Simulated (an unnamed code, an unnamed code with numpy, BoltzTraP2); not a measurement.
# BaTe: hole mobility, acoustic against temperature, fitted and tested on a withheld row

The database entry behind the starting cell differs from later determinations by our own check (about 2.5 % short), so it need not match the best structure at ambient conditions.

System: BaTe, 1 Ba and 1 Te in the cell, space group Fm-3m. Cell as run: a = 4.995, b = 4.995, c = 4.995 Å, angles 60.0, 60.0, 60.0°, 2 atoms. From the study “BaTe: polar coupling, polarons and model mobilities”.

Method: DFT PBE, scalar-relativistic, plane waves, PAW (unnamed code). Settings shared by all rows: cutoff 420 eV. The relaxation-time mobilities include in-scattering, computed again from the inputs after a first pass without it. The continuum model cannot tell whether a carrier traps itself on a few atoms, as holes do in many halides and oxides. Two models stand side by side: the polaron model dresses the carrier and counts polar modes alone, while the relaxation-time model keeps the bare mass and adds acoustic and impurity scattering, so their mobilities need not agree. Hellwarth's formula also reads low where kT is well under the phonon energy, by about 3kT/2ħω. These are closed-form models on parabolic, isotropic bands, good for trends.

Models at n = N_ionised = 1e16 cm^-3; no intervalley or optical deformation scattering.

The table, with one value held back:

```tsv
temperature (K)	hole mobility, acoustic (cm²/Vs)
100	123000
150	67000
200	43500
300	?
400	15400
500	11000
700	6650
```

**Question.** What hole mobility, acoustic should the row at temperature = 300 K hold? Fit a suitable law to the other rows.

**Law.** Phonon-limited mobilities often follow a power of the temperature over a limited range, a straight line of ln μ against ln T. Only rows from 200 K up are used. In symbols, ln μ = c0 + c1 ln T, with hole mobility, acoustic in cm²/Vs.

**Fit.** Least squares on 4 rows: the means are 6.01388 for ln T and 9.60768 for ln μ; the sums about the means are Sxx = 0.841449 and Sxy = -1.26168. So c1 = Sxy/Sxx = -1.4994 and c0 = 9.60768 − c1 × 6.01388 = 18.625.

```tsv
temperature (K)	ln T	ln μ	computed	fit	computed − fit
200	5.2983	10.6805	43500	43509.3	-9.3
400	5.9915	9.6421	15400	15388.0	12.0
500	6.2146	9.3057	11000	11013.0	-13.0
700	6.5511	8.8024	6650	6649.4	0.6
```

The exponent is c1 = -1.5, so μ goes as T^-1.5 over this range. This recovers the T^(−3/2) law that the deformation-potential formula has built in.

**Prediction.** At temperature = 300 K, ln T = 5.7038, the fit gives ln μ = 10.0727, so the law predicts 23688.0 cm²/Vs. The computed value is 23700 cm²/Vs, 12.0 above the prediction (0.1 % of it). The row lies between fitted rows, so this is an interpolation.

Measured cost of this study's runs, whether or not they are used above (BaTe, 2 atoms), all on 2 threads of Arm Neoverse V2, shared host:

| program | run | level | k-mesh | cutoff | dense mesh | runs | wall time |
| --- | --- | --- | --- | --- | --- | --- | --- |
| unnamed code | SCF | PBE | 4×4×4 | 420 eV | – | 1 | 0.64 s |
| unnamed code | cell relaxation | PBE | 8×8×8 | 420 eV | – | 4 | 3.4 to 7.8 s each |
| unnamed code | SCF, dense-mesh levels and bands, from a saved state | PBE | 8×8×8 | 420 eV | 16×16×16 | 1 | 7.5 s |
| unnamed code | SCF and states at listed k-points, from a saved state | PBE | 8×8×8 | 420 eV | – | 1 | 5.8 s |
| BoltzTraP2 | BoltzTraP2 interpolation and integration | PBE | – | – | 16×16×16 | 1 | 4.8 s |
| unnamed code | SCF and states at listed k-points | PBE | 6×6×6 | 420 eV | – | 6 | 1.6 to 2.7 s each |
| unnamed code | DFPT phonons | PBE | 8×8×8 | 420 eV | – | 1 | 48 s |
| unnamed code | SCF | PBE, spin-orbit | 8×8×8 | 420 eV | – | 1 | 10 s |
| unnamed code | SCF, dense-mesh levels and bands, from a saved state | PBE, spin-orbit | 8×8×8 | 420 eV | 14×14×14 | 1 | 70 s |
| unnamed code | SCF and states at listed k-points, from a saved state | PBE, spin-orbit | 8×8×8 | 420 eV | – | 1 | 87 s |
| BoltzTraP2 | BoltzTraP2 interpolation and integration | PBE, spin-orbit | – | – | 14×14×14 | 1 | 4.6 s |

[Launcher and loader lines and one remark on files are left out of these logs.]

[Logs are printed without paths, hosts, clocks, repeated set-up lines and the standing remarks that a program may print on its own settings, such as how far it seeks lower states.]

[Hosts, paths, dates, database ids (printed as entryN), source tags and the programs' standing remarks are cut or masked in the printed files.]
